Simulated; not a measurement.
## Charge state 0 of Sc_Mg in MgSc2S4 (Fd-3m)

One charge state (0) of a antisite in MgSc2S4 (Fd-3m), run in a cell of 56 host atoms with 1 Mg taken out and 1 Sc put in.

Method: plane-wave PAW DFT, PBEsol; relaxation and single points of a defect supercell.

## (1) Set-up

The cell holds 56 atoms: 7 Mg, 17 Sc and 32 S. Its edges and angles: a = 10.581 Å, b = 10.581 Å, c = 10.581 Å, α = 90.0°, β = 90.0°, γ = 90.0°. It derives from MgSc2S4 (space group Fd-3m). Nearest the centre at fractional (0.250, 0.750, 0.750): Sc6 at 0.00 Å, S26 at 2.44 Å, S42 at 2.44 Å, S38 at 2.44 Å, S54 at 2.44 Å, Sc24 at 4.39 Å, Sc13 at 4.39 Å, Sc12 at 4.39 Å.

Known beforehand: the electronic dielectric constant, 6.61, and the static one, 15.67, from a response run on this crystal (DFPT, PBEsol) at that run's own cell.

The cell's shortest repeat is 10.6 Å.

The run is spin-polarised, with the moment locked to 1 μB.

## (2) Geometry, PBEsol

Random displacements of about 0.05 Å break the site symmetry at the start, so that the relaxation can reach a distorted minimum if there is one. Forces are taken at one point at (¼, ¼, ¼). The electron count is odd, so at least one spin is unpaired; this run locks the moment at 1 μB.

Input file q0_M1.relax/input.yaml:

```yaml
crystal:
  lattice:
    - [10.58071308, 0.0, 0.0]
    - [0.0, 10.58071308, 0.0]
    - [0.0, 0.0, 10.58071308]
  atoms:
    - { symbol: Mg, position: [0.0, 0.0, 0.0] }
    - { symbol: Mg, position: [0.0, 0.5, 0.5] }
    - { symbol: Mg, position: [0.5, 0.0, 0.5] }
    - { symbol: Mg, position: [0.5, 0.5, 0.0] }
    - { symbol: Mg, position: [0.25, 0.25, 0.25] }
    - { symbol: Sc, position: [0.25, 0.75, 0.75] }
    - { symbol: Mg, position: [0.75, 0.25, 0.75] }
    - { symbol: Mg, position: [0.75, 0.75, 0.25] }
    - { symbol: Sc, position: [0.125, 0.125, 0.625] }
    - { symbol: Sc, position: [0.125, 0.625, 0.125] }
    - { symbol: Sc, position: [0.625, 0.125, 0.125] }
    - { symbol: Sc, position: [0.625, 0.625, 0.625] }
    - { symbol: Sc, position: [0.375, 0.375, 0.625] }
    - { symbol: Sc, position: [0.375, 0.875, 0.125] }
    - { symbol: Sc, position: [0.875, 0.375, 0.125] }
    - { symbol: Sc, position: [0.875, 0.875, 0.625] }
    - { symbol: Sc, position: [0.375, 0.125, 0.875] }
    - { symbol: Sc, position: [0.375, 0.625, 0.375] }
    - { symbol: Sc, position: [0.875, 0.125, 0.375] }
    - { symbol: Sc, position: [0.875, 0.625, 0.875] }
    - { symbol: Sc, position: [0.125, 0.375, 0.875] }
    - { symbol: Sc, position: [0.125, 0.875, 0.375] }
    - { symbol: Sc, position: [0.625, 0.375, 0.375] }
    - { symbol: Sc, position: [0.625, 0.875, 0.875] }
    - { symbol: S, position: [0.38308278, 0.11691722, 0.11691722] }
    - { symbol: S, position: [0.38308278, 0.61691722, 0.61691722] }
    - { symbol: S, position: [0.88308278, 0.11691722, 0.61691722] }
    - { symbol: S, position: [0.88308278, 0.61691722, 0.11691722] }
    - { symbol: S, position: [0.36691722, 0.36691722, 0.86691722] }
    - { symbol: S, position: [0.36691722, 0.86691722, 0.36691722] }
    - { symbol: S, position: [0.86691722, 0.36691722, 0.36691722] }
    - { symbol: S, position: [0.86691722, 0.86691722, 0.86691722] }
    - { symbol: S, position: [0.36691722, 0.13308278, 0.63308278] }
    - { symbol: S, position: [0.36691722, 0.63308278, 0.13308278] }
    - { symbol: S, position: [0.86691722, 0.13308278, 0.13308278] }
    - { symbol: S, position: [0.86691722, 0.63308278, 0.63308278] }
    - { symbol: S, position: [0.11691722, 0.11691722, 0.38308278] }
    - { symbol: S, position: [0.11691722, 0.61691722, 0.88308278] }
    - { symbol: S, position: [0.61691722, 0.11691722, 0.88308278] }
    - { symbol: S, position: [0.61691722, 0.61691722, 0.38308278] }
    - { symbol: S, position: [0.38308278, 0.38308278, 0.38308278] }
    - { symbol: S, position: [0.38308278, 0.88308278, 0.88308278] }
    - { symbol: S, position: [0.88308278, 0.38308278, 0.88308278] }
    - { symbol: S, position: [0.88308278, 0.88308278, 0.38308278] }
    - { symbol: S, position: [0.13308278, 0.36691722, 0.63308278] }
    - { symbol: S, position: [0.13308278, 0.86691722, 0.13308278] }
    - { symbol: S, position: [0.63308278, 0.36691722, 0.13308278] }
    - { symbol: S, position: [0.63308278, 0.86691722, 0.63308278] }
    - { symbol: S, position: [0.13308278, 0.13308278, 0.86691722] }
    - { symbol: S, position: [0.13308278, 0.63308278, 0.36691722] }
    - { symbol: S, position: [0.63308278, 0.13308278, 0.36691722] }
    - { symbol: S, position: [0.63308278, 0.63308278, 0.86691722] }
    - { symbol: S, position: [0.11691722, 0.38308278, 0.11691722] }
    - { symbol: S, position: [0.11691722, 0.88308278, 0.61691722] }
    - { symbol: S, position: [0.61691722, 0.38308278, 0.61691722] }
    - { symbol: S, position: [0.61691722, 0.88308278, 0.11691722] }
  host:
    repeats: [1, 1, 1]
    atoms:
      - { symbol: Mg, position: [0.0, 0.0, 0.0] }
      - { symbol: Mg, position: [0.0, 0.5, 0.5] }
      # ... 54 more atoms of the perfect host
basis:
  ecutwfc: 420
  xc_grid: 2
hamiltonian:
  xc: pbesol
kpoints:
  mp_grid: { grid: [1, 1, 1], shift: [0.25, 0.25, 0.25] }
magnetization:
  spin_polarized: true
  initial_magnetization: 1
  spin_locking: { lock_magnetization: hard }
scf:
  occupations: { method: fixed }
  max_iter: 60
output:
  forces: true
  charged_corrections:
    epsilon: 6.61
    static_epsilon: 15.67
    defect_position: [0.25, 0.75, 0.75]
relax:
  f_tol: 0.02
  max_steps: 80
  random_displacement: { amplitude: 0.05, seed: 1592 }
checkpoint:
  write: "../q0_M1.relax.run"
  compress: false
  write_wavefunctions: true
  write_every: 100000
```

Run with:

```bash
> dft run input.yaml --threads 4 --pin off --max-ram 7536MiB --backend cpu --events-out ev --progress --plain --runs-dir out
```

Numbers of over 12 decimals in the logs are rounded to 6 here.

The program printed:

```text
[... repeated set-up lines and file paths are left out, and long positions are rounded to six places ...]
Engine: dft, aarch64-unknown-linux-gnu
Pseudopotentials: kind: paw
Pseudopotential: Mg, paw, valence charge 10, recommended cutoff 420 eV (normal), Mg.paw
Pseudopotential: Sc, paw, valence charge 11, recommended cutoff 420 eV (normal), Sc.paw
Pseudopotential: S, paw, valence charge 6, recommended cutoff 420 eV (normal), S.paw
Functional definition: PBEsol
  exchange = pbesol_x
  correlation = pbesol_c
Crystal: 56 atoms, lattice volume = 1184.527 Å³
Basis set: ecut = 420 eV, 23031 PW (Γ), exchange–correlation on 144×144×144 points (8 copies of the dense FFT grid, shifted against one another)
Bands: 281, of which v1, the nominal top of the filled ones, is band 225 counted from 1 (224 counted from 0)
Symmetry: 1 space group operations
k-points: 1
Non-local potential: Mg, projectors of the file, l = 0: 3, l = 1: 2, l = 2: 1
Non-local potential: Sc, projectors of the file, l = 0: 3, l = 1: 2, l = 2: 3, l = 3: 1
Non-local potential: S, projectors of the file, l = 0: 2, l = 1: 2, l = 2: 2
PAW form: soft (Blöchl's): semilocal exchange-correlation on the pseudo side does not see the compensation charge
PAW frozen core: Mg, regenerated for the run's functional, and the local potential with it (the file was generated under x = pbe(κ = 0.804, μ = 0.219515), c = pbe(β = 0.066725))
PAW frozen core: Sc, regenerated for the run's functional, and the local potential with it (the file was generated under x = pbe(κ = 0.804, μ = 0.219515), c = pbe(β = 0.066725))
PAW frozen core: S, regenerated for the run's functional, and the local potential with it (the file was generated under x = pbe(κ = 0.804, μ = 0.219515), c = pbe(β = 0.066725))
PAW one-centre angular grid: Mg, 110 points (default); XC on 64 Gauss nodes
PAW one-centre angular grid: Sc, 590 points (default); XC on 64 Gauss nodes
PAW one-centre angular grid: S, 110 points (default); XC on 64 Gauss nodes
Initial density: superposition of atomic densities (chi_scale 0.1, normalization cell, long waves kept (reshape's long-wave potential 0.04 eV rms))
Starting moments: Σ|m| = 1 μB on 56 of 56 sites
Initial wavefunctions: pseudopotential atomic-orbital guess
Functional: x = pbesol(κ = 0.804, μ = 0.123457), c = pbesol(β = 0.046)
SCF iter   1: F=—  HF=-77703.537625 eV  |F-HF|=—  |Δ(HF+E_count)|=         —  Δρ=1.88e-2 (↑1.88e-2 ↓1.88e-2)  dr2=3.70e1  dr2_m=1.56e-2  M=1.000 μB ∫|m|=1.007 μB  β_m=0.30  ethr=3.10e-3  ⟨swp⟩=3.0  Hψ=1702  notcnv=0  defer=102
preconditioner: auto → Resta (q_TF=auto, 2.321 Å⁻¹)  ε∞=7.1  [insulator: Δε(μ)=0.028 eV  Ē_g=7.014 eV  n_scr=250 (ndim 8)  ℏωp=17.3 eV  f_vac=0.000  ε∞_Penn≈7.1]
spin=Collinear: Resta preconditioning applied to the charge; magnetization (m = ρ↑ − ρ↓) channel mixes plain (no charge-response kernel on spin).
SCF iter   2: F=—  HF=-77698.964180 eV  |F-HF|=—  |Δ(HF+E_count)|=    4.57e0  Δρ=1.26e-2 (↑1.23e-2 ↓1.26e-2)  dr2=1.48e1  dr2_m=9.05e-3  M=1.000 μB ∫|m|=1.019 μB  β_m=0.54  ethr=3.10e-3  ⟨swp⟩=3.0  Hψ=741  notcnv=0  defer=102
SCF iter   3: F=—  HF=-77696.159032 eV  |F-HF|=—  |Δ(HF+E_count)|=    2.81e0  Δρ=4.13e-3 (↑4.13e-3 ↓4.03e-3)  dr2=1.46e0  dr2_m=2.75e-3  M=1.000 μB ∫|m|=1.054 μB  β_m=0.60  ethr=3.10e-3  ⟨swp⟩=2.5  Hψ=667  notcnv=0  defer=103
SCF iter   4: F=—  HF=-77696.032588 eV  |F-HF|=—  |Δ(HF+E_count)|=   1.26e-1  Δρ=1.66e-3 (↑1.66e-3 ↓1.46e-3)  dr2=1.77e-1  dr2_m=8.88e-4  M=1.000 μB ∫|m|=1.091 μB  β_m=0.70  ethr=3.25e-4  ⟨swp⟩=3.0  Hψ=662  notcnv=0  defer=108
SCF iter   5: F=—  HF=-77696.063462 eV  |F-HF|=—  |Δ(HF+E_count)|=   3.09e-2  Δρ=1.19e-3 (↑1.19e-3 ↓7.56e-4)  dr2=8.75e-2  dr2_m=1.36e-3  M=1.000 μB ∫|m|=1.100 μB  β_m=0.67  ethr=3.95e-5  ⟨swp⟩=3.0  Hψ=1044  notcnv=0  defer=109
SCF iter   6: F=—  HF=-77696.071310 eV  |F-HF|=—  |Δ(HF+E_count)|=   7.85e-3  Δρ=2.95e-4 (↑2.95e-4 ↓2.91e-4)  dr2=4.59e-3  dr2_m=1.22e-5  M=1.000 μB ∫|m|=1.105 μB  β_m=0.84  ethr=1.95e-5  ⟨swp⟩=4.0  Hψ=909  notcnv=0  defer=109
SCF iter   7: F=—  HF=-77696.078649 eV  |F-HF|=—  |Δ(HF+E_count)|=   7.34e-3  Δρ=1.23e-4 (↑1.23e-4 ↓8.30e-5)  dr2=8.00e-4  dr2_m=1.98e-5  M=1.000 μB ∫|m|=1.103 μB  β_m=0.83  ethr=1.02e-6  ⟨swp⟩=2.0  Hψ=873  notcnv=0  defer=109
SCF iter   8: F=—  HF=-77696.078916 eV  |F-HF|=—  |Δ(HF+E_count)|=   2.67e-4  Δρ=6.54e-5 (↑6.54e-5 ↓3.56e-5)  dr2=1.89e-4  dr2_m=7.44e-6  M=1.000 μB ∫|m|=1.103 μB  β_m=0.87  ethr=1.78e-7  ⟨swp⟩=2.5  Hψ=894  notcnv=0  defer=109
SCF iter   9: F=—  HF=-77696.078972 eV  |F-HF|=—  |Δ(HF+E_count)|=   5.60e-5  Δρ=1.92e-5 (↑1.92e-5 ↓1.36e-5)  dr2=1.93e-5  dr2_m=3.04e-7  M=1.000 μB ∫|m|=1.102 μB  β_m=0.86  ethr=4.22e-8  ⟨swp⟩=2.5  Hψ=852  notcnv=0  defer=109
SCF iter  10: F=—  HF=-77696.078977 eV  |F-HF|=—  |Δ(HF+E_count)|=   5.43e-6  Δρ=1.00e-5 (↑1.00e-5 ↓5.87e-6)  dr2=4.97e-6  dr2_m=1.30e-7  M=1.000 μB ∫|m|=1.102 μB  β_m=0.85  ethr=2.23e-9  ⟨swp⟩=4.0  Hψ=1556  notcnv=0
SCF iter  11: F=-77696.078977 eV  HF=-77696.078978 eV  |F-HF|=7.41e-7  |Δ(HF+E_count)|=   5.77e-7  Δρ=4.04e-6 (↑4.04e-6 ↓2.56e-6)  dr2=1.07e-6  dr2_m=1.32e-8  M=1.000 μB ∫|m|=1.102 μB  ethr=1.11e-9  ⟨swp⟩=3.5  Hψ=1366  notcnv=0
SCF 1 converged in 11 iterations: F = -77696.078977 eV  dr2 = 1.07e-6
  greatest PAW one-centre occupation: 1.000 electrons in one spin orbital (limit 2), on the Mg atom at site 1 (counted from 0), in its partial waves of l = 0
relax step   1: F+E_penalty+E_count = -77696.07897699 eV  Δ(F+E_penalty+E_count) = +0.000e0 eV  max|allowed force component| = 7.583e-1 eV/Å  Δτ_max = 0.0000 Å  (11 SCF iters, dr2 threshold 1.00e-5 eV, accepted)
[... the SCF cycles and remarks between the steps are left out from here to the last step ...]
relax step   2: F+E_penalty+E_count = -77696.59474211 eV  Δ(F+E_penalty+E_count) = -5.158e-1 eV  max|allowed force component| = 1.984e-1 eV/Å  Δτ_max = 0.0936 Å  (7 SCF iters, dr2 threshold 3.59e-5 eV, accepted)
relax step   3: F+E_penalty+E_count = -77696.67786640 eV  Δ(F+E_penalty+E_count) = -8.312e-2 eV  max|allowed force component| = 6.155e-2 eV/Å  Δτ_max = 0.0557 Å  (7 SCF iters, dr2 threshold 2.46e-6 eV, accepted)
relax step   4: F+E_penalty+E_count = -77696.67287200 eV  Δ(F+E_penalty+E_count) = +4.994e-3 eV  max|allowed force component| = 9.124e-2 eV/Å  Δτ_max = 0.0598 Å  (8 SCF iters, rejected (line search))
SCF iter   1: F=—  HF=-77696.679810 eV  |F-HF|=—  |Δ(HF+E_count)|=         —  Δρ=5.79e-4 (↑5.79e-4 ↓5.67e-4)  dr2=8.34e-3  dr2_m=3.58e-5  M=1.000 μB ∫|m|=1.087 μB  β_m=0.30  ethr=1.96e-5  ⟨swp⟩=5.0  Hψ=1139  notcnv=0  defer=108
SCF iter   2: F=—  HF=-77696.679236 eV  |F-HF|=—  |Δ(HF+E_count)|=   5.74e-4  Δρ=4.10e-4 (↑4.10e-4 ↓4.01e-4)  dr2=3.78e-3  dr2_m=1.87e-5  M=1.000 μB ∫|m|=1.087 μB  β_m=0.62  ethr=1.86e-6  ⟨swp⟩=1.0  Hψ=600  notcnv=0  defer=106
SCF iter   3: F=—  HF=-77696.679236 eV  |F-HF|=—  |Δ(HF+E_count)|=   6.79e-7  Δρ=6.65e-5 (↑6.65e-5 ↓6.17e-5)  dr2=1.83e-4  dr2_m=1.45e-6  M=1.000 μB ∫|m|=1.087 μB  β_m=0.69  ethr=8.43e-7  ⟨swp⟩=2.0  Hψ=895  notcnv=0  defer=105
SCF iter   4: F=—  HF=-77696.679300 eV  |F-HF|=—  |Δ(HF+E_count)|=   6.38e-5  Δρ=2.13e-5 (↑2.13e-5 ↓2.00e-5)  dr2=3.66e-5  dr2_m=8.45e-8  M=1.000 μB ∫|m|=1.087 μB  β_m=0.76  ethr=4.08e-8  ⟨swp⟩=2.0  Hψ=857  notcnv=0  defer=102
SCF iter   5: F=—  HF=-77696.680235 eV  |F-HF|=—  |Δ(HF+E_count)|=   9.35e-4  Δρ=7.79e-6 (↑7.79e-6 ↓7.11e-6)  dr2=5.81e-6  dr2_m=1.17e-8  M=1.000 μB ∫|m|=1.087 μB  β_m=0.82  ethr=8.16e-9  ⟨swp⟩=2.0  Hψ=895  notcnv=0  defer=102
SCF iter   6: F=—  HF=-77696.680237 eV  |F-HF|=—  |Δ(HF+E_count)|=   1.60e-6  Δρ=3.78e-6 (↑3.78e-6 ↓2.99e-6)  dr2=1.11e-6  dr2_m=7.39e-9  M=1.000 μB ∫|m|=1.087 μB  β_m=0.87  ethr=1.29e-9  ⟨swp⟩=2.0  Hψ=819  notcnv=0  defer=102
SCF iter   7: F=—  HF=-77696.680237 eV  |F-HF|=—  |Δ(HF+E_count)|=   2.87e-7  Δρ=1.61e-6 (↑1.61e-6 ↓1.45e-6)  dr2=2.00e-7  dr2_m=5.34e-10  M=1.000 μB ∫|m|=1.087 μB  β_m=0.84  ethr=2.48e-10  ⟨swp⟩=2.5  Hψ=896  notcnv=0  defer=102
SCF iter   8: F=-77696.680237 eV  HF=-77696.680237 eV  |F-HF|=3.70e-9  |Δ(HF+E_count)|=   1.72e-8  Δρ=5.47e-7 (↑5.47e-7 ↓4.87e-7)  dr2=2.42e-8  dr2_m=6.27e-11  M=1.000 μB ∫|m|=1.087 μB  ethr=2.23e-11  ⟨swp⟩=4.0  Hψ=1637  notcnv=0
SCF 5 converged in 8 iterations: F = -77696.680237 eV  dr2 = 2.42e-8
relax step   5: F+E_penalty+E_count = -77696.68023730 eV  Δ(F+E_penalty+E_count) = -2.371e-3 eV  max|allowed force component| = 9.388e-3 eV/Å  Δτ_max = 0.0131 Å  (8 SCF iters, accepted)
NSCF: frozen V_eff on 1 k-points
the band table was solved once a step of the walk had ended and its energy, with any forces and stress, was formed, with the checks that follow a solve (2438 applications of the Hamiltonian). They found nothing against the state; [...]
SCF converged after 8 iterations
Stability checked in part: among states of this total moment the steps that led to this state did not find it unstable. No probe was made; neither looks for a lower state of another moment (fixed_total_moment; see scf.lower_state_search)
Magnetization: 1.0000 μB (225.0000 up, 224.0000 down)
Absolute magnetization: 1.0879 μB (∫|ρ↑−ρ↓|, with the PAW one-centre terms)
Spin contamination: 0.0004 ħ² per cell (⟨S²⟩ above its minimum at these occupations)
Per-site moments (μB) at R_I (Å): [(0.00754083, 0.999401), (0.00619676, 0.997748), (0.00755316, 0.999481), [... 53 left out ...]
Free energy (F): -77696.680237 eV
Harris-Foulkes:  -77696.680237 eV  (|F-HF|=3.70e-9)
Internal energy: -77696.680237 eV  (E = F + TS)
E sigma→0 (E₀):  -77696.680237 eV
Fermi energy:    7.866504 (↑ 7.866504, ↓ 5.848902) eV
--- Per-component energies (eV) ---
  E_band       = -5626.836798
  E_kinetic    = 8430.905967
  E_local      = -32622.909671  (includes V_loc(G=0)·N_el)
  E_nonlocal   = 2963.630474
  E_hartree    = 11594.225833
  E_xc         = -5073.875159
  E_vxc        = -5294.636344  (∫ρ·V_xc dr)
  E_paw        = -36491.994584  (= ΣΔE_a)
  E_vpaw       = -2292.279222  (= ΣTr[D̂ρ^β])
  E_aug_tail   = 0.000203  (compensation charges beyond the density's cutoff)
  E_ewald      = -26501.251139
  E_core_change = 4.587839  (= ΣΔE_core)
  E_smearing   = -0.000000  (= −TS)
  E_closure    = -0.000000  (closes the sum)
  Σ components = -77696.680237   (vs F -77696.680237, Δ=0.00e0)
--- Forces (eV/Å), atoms counted from 1 ---
  atom   1  Mg    -0.00201903    -0.00056447    -0.00242391
  atom   2  Mg     0.00359788    -0.00227831    -0.00052157
  [... 3 atoms left out ...]
  atom   6  Sc     0.00628905     0.00572454     0.00127618
  [... 5 atoms left out ...]
  atom  12  Sc     0.00225911     0.00254207    -0.00492991
  atom  13  Sc    -0.00465580    -0.00223325    -0.00100984
  atom  14  Sc     0.00280662    -0.00433408     0.00127787
  [... 3 atoms left out ...]
  atom  18  Sc    -0.00184789    -0.00157291     0.00462254
  [... 2 atoms left out ...]
  atom  21  Sc    -0.00087280     0.00029085    -0.00052777
  [... 4 atoms left out ...]
  atom  26  S      0.00222240    -0.00401062    -0.00228909
  [... 11 atoms left out ...]
  atom  38  S     -0.00071982    -0.00282485     0.00110089
  [... 3 atoms left out ...]
  atom  42  S     -0.00663729    -0.00523257    -0.00164947
  [... 11 atoms left out ...]
  atom  54  S     -0.00440843     0.00037936    -0.00554717
  [... 2 atoms left out ...]
  max |Σ_I F_I| component: 1.08e-5 eV/Å
--- Band table (eV) ---
  k-point 0 ↑: bands = ["-68.2822", "-68.2565", "-68.2561", "-68.2559", [... 273 left out ...] "10.1170", "10.1452", "10.1455", "10.2094"]
  k-point 0 ↓: bands = ["-68.2792", "-68.2528", "-68.2525", "-68.2522", [... 273 left out ...] "10.1338", "10.1636", "10.1639", "10.2280"]
--- Relaxed structure (5 steps of the walk, 4 accepted, 0 SCFs on fresh bases) ---
  F+E_penalty+E_count = -77696.68023730 eV   max|allowed force component| = 9.388e-3 eV/Å
  atoms:
    - { symbol: Mg, position: [-0.001242, 0.001135, 0.000936] }
    - { symbol: Mg, position: [-0.002010, 0.498545, 0.498320] }
    [... 3 atoms left out ...]
    - { symbol: Sc, position: [0.248211, 0.748607, 0.748720] }
    [... 5 atoms left out ...]
    - { symbol: Sc, position: [0.629144, 0.624745, 0.624632] }
    - { symbol: Sc, position: [0.375315, 0.371960, 0.624726] }
    - { symbol: Sc, position: [0.374964, 0.875556, 0.127482] }
    [... 3 atoms left out ...]
    - { symbol: Sc, position: [0.375350, 0.624957, 0.371508] }
    [... 2 atoms left out ...]
    - { symbol: Sc, position: [0.124332, 0.371802, 0.875515] }
    [... 4 atoms left out ...]
    - { symbol: S, position: [0.383814, 0.618127, 0.617731] }
    [... 11 atoms left out ...]
    - { symbol: S, position: [0.117370, 0.617950, 0.884203] }
    [... 3 atoms left out ...]
    - { symbol: S, position: [0.380797, 0.881326, 0.880930] }
    [... 11 atoms left out ...]
    - { symbol: S, position: [0.117700, 0.884272, 0.617858] }
    [... 2 atoms left out ...]
```

The job ended after 2.2 min (4 threads of Arm Neoverse V2, shared host; peak memory 3.5 GiB; 8.5 min of CPU time).

Relaxation path:

```
step  energy less that of the first step (eV)  largest force component (eV/Å)
   1                                   0.0000                          0.7583
   2                                  -0.5158                          0.1984
   3                                  -0.5989                          0.0616
   4                                  -0.5939                          0.0912
   5                                  -0.6013                          0.0094
```

Relaxation step 4 was tried and not accepted.

The atoms that moved most (Å, from the sites as typed, ahead of the random displacement, the mean shift of all atoms taken out):

| atom | dx | dy | dz | length |
| --- | --- | --- | --- | --- |
| Sc10 | -0.003 | -0.004 | 0.049 | 0.049 |
| Sc12 | 0.048 | -0.003 | -0.003 | 0.048 |
| Sc9 | -0.002 | 0.048 | -0.003 | 0.048 |
| Sc18 | 0.008 | -0.001 | -0.036 | 0.037 |
| Sc20 | -0.036 | 0.000 | 0.008 | 0.037 |
| Sc22 | -0.001 | 0.007 | -0.035 | 0.036 |
| Sc21 | -0.003 | -0.035 | 0.007 | 0.035 |
| S42 | -0.020 | -0.019 | -0.022 | 0.035 |

The largest force component ends at 0.0094 eV/Å, within the tolerance of 0.02 eV/Å. The energy fell by 0.60 eV, counted from the randomly displaced start.

Neighbours of Sc6 at the end:

```
atom  distance (Å)
 S38         2.425
 S54         2.426
 S26         2.426
 S42         2.428
 S45         4.367
 S36         4.368
 S50         4.369
 S29         4.396
 S32         4.398
 S30         4.401
Sc13         4.406
Sc21         4.406
Sc16         4.406
Sc20         4.407
Sc22         4.410
Sc18         4.410
```

(Continued in part 2 of 2.)

[Logs are printed without paths, hosts, clocks, repeated set-up lines and the standing remarks that a program may print on its own settings, such as how far it seeks lower states.]

[Hosts, paths, dates, database ids (printed as entryN), source tags and the programs' standing remarks are cut or masked in the printed files.]

[A defect's name tells the site on which it was built; relaxed atoms can leave that site.]

[For some hosts the program warned that the k-mesh of the response run may be too coarse for force constants and the static dielectric constant; such warnings are not shown here.]
